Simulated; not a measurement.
# Tight-binding t₂g levels, bandwidth and U/W of cubic CaVO₃ compressed by 6% in volume

CaVO₃ is a correlated metal with one d electron per vanadium, shared among three t₂g orbitals. A first measure of how strongly that electron is correlated is the ratio of the Coulomb repulsion $U$ to the bandwidth $W$. Three hopping integrals are enough for an estimate of $W$ by hand. The first attempt at the width below contains an error, which a simple limiting case exposes and which is then corrected.

The crystal is an idealised one: a cubic perovskite cell with its volume reduced by 6%. Real CaVO₃ has tilted octahedra at ambient conditions, and the tilts narrow the t₂g bands. The starting structure was taken from the Materials Project.

## From hoppings to bands

With one orthonormal orbital per site, the Bloch sum gives

$$\varepsilon(\mathbf k)=\varepsilon_0+\sum_{\mathbf R\neq 0}t(\mathbf R)\,e^{i\mathbf k\cdot\mathbf R}.$$

The main approximation is to keep only three kinds of hopping. For the xy orbital these are $t_1$ to the neighbours along x and y, $t_z$ to those along z, and $t_2$ along the diagonals of the xy plane:

$$\varepsilon_{xy}=\varepsilon_0+2t_1(\cos k_xa+\cos k_ya)+2t_z\cos k_za+4t_2\cos k_xa\cos k_ya.$$

The yz and zx bands follow by permuting the axes. Hopping between different t₂g orbitals enters with products of two sines. It vanishes at Γ, X, M and R, where every cosine is ±1, so leaving it out costs nothing at these points.

The integral $t_1$ is an effective hopping through the oxygen between two vanadium sites. The oxygen p orbital meets the two d orbitals with opposite signs, which makes $t_1$ negative, of order $-t_{pd\pi}^2/\Delta$, where $\Delta$ is the d–p energy separation. The direct δ-type overlap behind $t_z$ is much weaker.

| quantity | symbol | value | unit | origin |
| --- | --- | --- | --- | --- |
| on-site level, from the Fermi level | $\varepsilon_0$ | 0.7382 | eV | computed [1] |
| hopping of an xy orbital to the next site along x or y (ddπ) | $t_1$ | −0.2843 | eV | computed [1] |
| hopping of an xy orbital to the next site along z (ddδ) | $t_z$ | −0.0303 | eV | computed [1] |
| hopping of an xy orbital along the diagonal of its own plane | $t_2$ | −0.1007 | eV | computed [1] |
| constrained-RPA U of the t₂g shell | $U$ | 3.29 | eV | computed [1] |

[1] Computed: unnamed code, constrained RPA on LDA, plane waves, PAW.

All energies are counted from the Fermi level of the non-magnetic LDA calculation. The hoppings and $U$ belong to its particular choice of orbitals and energy window.

## The levels

At Γ all cosines are +1 and the three orbitals are degenerate:

$$E_\Gamma=\varepsilon_0+4t_1+2t_z+4t_2$$
$$=0.7382+4(-0.2843)+2(-0.0303)+4(-0.1007)=-0.8624\ \text{eV}.$$

At X $=(\pi,0,0)/a$ the yz orbital feels the change of $k_x$ only through $t_z$:

$$E_X^{yz}=\varepsilon_0+4t_1-2t_z+4t_2$$
$$=0.7382+4(-0.2843)-2(-0.0303)+4(-0.1007)=-0.7412\ \text{eV}.$$

This band is therefore almost flat from Γ to X. For xy and zx the two $t_1$ terms cancel:

$$E_X^{xy}=\varepsilon_0+2t_z-4t_2=0.7382+2(-0.0303)-4(-0.1007)=1.080\ \text{eV}.$$

At M $=(\pi,\pi,0)/a$ the xy orbital has

$$E_M^{xy}=\varepsilon_0-4t_1+2t_z+4t_2$$
$$=0.7382-4(-0.2843)+2(-0.0303)+4(-0.1007)=1.412\ \text{eV}.$$

The other two orbitals at M share the level $\varepsilon_0-2t_z-4t_2$. It lies $-4t_z$, about 0.12 eV, above the twofold level at X, hence near 1.2 eV.

At R $=(\pi,\pi,\pi)/a$ the level is again threefold:

$$E_R=\varepsilon_0-4t_1-2t_z+4t_2$$
$$=0.7382-4(-0.2843)-2(-0.0303)+4(-0.1007)=1.533\ \text{eV}.$$

## The width, first attempt

The model energy is linear in each cosine separately, so its extremes lie where all cosines are ±1. The bottom is at Γ and the top at R. The $t_2$ term is the same at both and drops out.

The width can then be found by counting neighbour pairs. The xy orbital has two pairs in its plane and one along z. Between Γ and R the phase factor of each pair goes from +1 to −1, a change of $-2t$ per pair:

$$W=-4t_1-2t_z=-4(-0.2843)-2(-0.0303)=1.198\ \text{eV}.$$

On this figure $U$ would be nearly three times the bandwidth.

## A chain as a check

The same counting should work for a chain with a single hopping $t$. There is one pair of neighbours, so it gives a width of $2|t|$. But the chain has the band $\varepsilon_0+2t\cos ka$, which runs from $\varepsilon_0-2|t|$ to $\varepsilon_0+2|t|$ and has width $4|t|$. The counting gives half of what it should.

The fault is that each pair was given one phase factor. The sites at $+\mathbf R$ and $-\mathbf R$ both contribute,

$$e^{i\mathbf k\cdot\mathbf R}+e^{-i\mathbf k\cdot\mathbf R}=2\cos\mathbf k\cdot\mathbf R,$$

so a pair changes the energy by $-4t$ between Γ and R. The corrected width agrees with the difference of the levels already found:

$$W=-8t_1-4t_z=E_R-E_\Gamma=1.533-(-0.8624)=2.395\ \text{eV}.$$

The ratio becomes

$$\frac{U}{W}=\frac{3.29}{2.395}=1.37.$$

## Against the directly solved bands

The reference values are Kohn–Sham levels from the same LDA calculation, not measurements.

| quantity | by hand | reference | unit | hand value less reference |
| --- | --- | --- | --- | --- |
| Γ, against the Kohn-Sham level solved directly | −0.8624 | −1.014 (a) | eV | +0.152 |
| X, single level | −0.7412 | −0.8599 (a) | eV | +0.119 |
| X, twofold level | 1.080 | 1.177 (a) | eV | −0.097 |
| M, single level | 1.412 | 1.480 (a) | eV | −0.068 |
| R | 1.533 | 1.736 (a) | eV | −0.203 |
| width R − Γ | 2.395 | 2.750 (a) | eV | −0.355 (−12.9 %) |

(a) Full calculation, as in [1].

The model band is too narrow at both ends. Since the hoppings were obtained by projection from these same bands, the comparison tests the truncation to three hoppings, not LDA. The four largest omitted hoppings between xy orbitals are these; smaller ones exist but are not tabulated:

hoppings of an xy orbital to its own kind that the model leaves out, as far as the run's list of twelve distinct elements holds them (steps in lattice constants: two in the plane, one along z) (computed: unnamed code, constrained RPA on LDA, plane waves, PAW):

| step | t (eV) |
| --- | --- |
| (2, 1, 0) | −0.0139 |
| (2, 0, 0) | 0.0125 |
| (2, 2, 0) | −0.0101 |
| (1, 1, 1) | −0.00700 |

The steps (2,0,0) and (2,2,0) have the same phase at Γ and R and cannot change the width. The steps (2,1,0) and (1,1,1) each lead to eight equivalent sites, whose phases all change from +1 to −1. Each kind therefore adds $-16t$ to the width: about 0.22 eV and 0.11 eV. Together they supply about 0.33 eV of the missing 0.355 eV, which shows that the shortfall comes mainly from these two small but numerous hoppings.

The tabulated terms do less well for the single level at X, where they explain under half of the miss. The full calculation shows that the rest comes from smaller hoppings outside the table, chiefly the one along diagonals that leave the orbital's plane, of step (1,0,1).

With the directly solved width, $U/W$ is $3.29/2.750=1.20$. The three-hopping model thus overstates the ratio by about 15%. It gives the degeneracies correctly, and also the order of the levels in the comparison above. It fails for the twofold level at M, which it places above the twofold level at X: in the full calculation the longer hoppings reverse these two closely spaced levels. In either case $U$ exceeds $W$, which does not by itself make the compound a Mott insulator: the filling, Hund's coupling and the threefold orbital degeneracy also matter.

## A neighbouring quantity

The effective mass at Γ follows from the same Bloch sum, expanded for small $\mathbf k$. Each hopping then counts with the square of its step along the direction of motion, so distant neighbours weigh more than they do in the width. Comparing this mass with the curvature of the directly solved bands would be a sharper test of the truncation.

Run time: 2.3 min on 4 threads of Arm Neoverse V1, shared host (SCF and constrained RPA, LDA, CaVO3, 5 atoms, k-mesh 6×6×6, cutoff 420 eV, screening k-mesh 6×6×6).
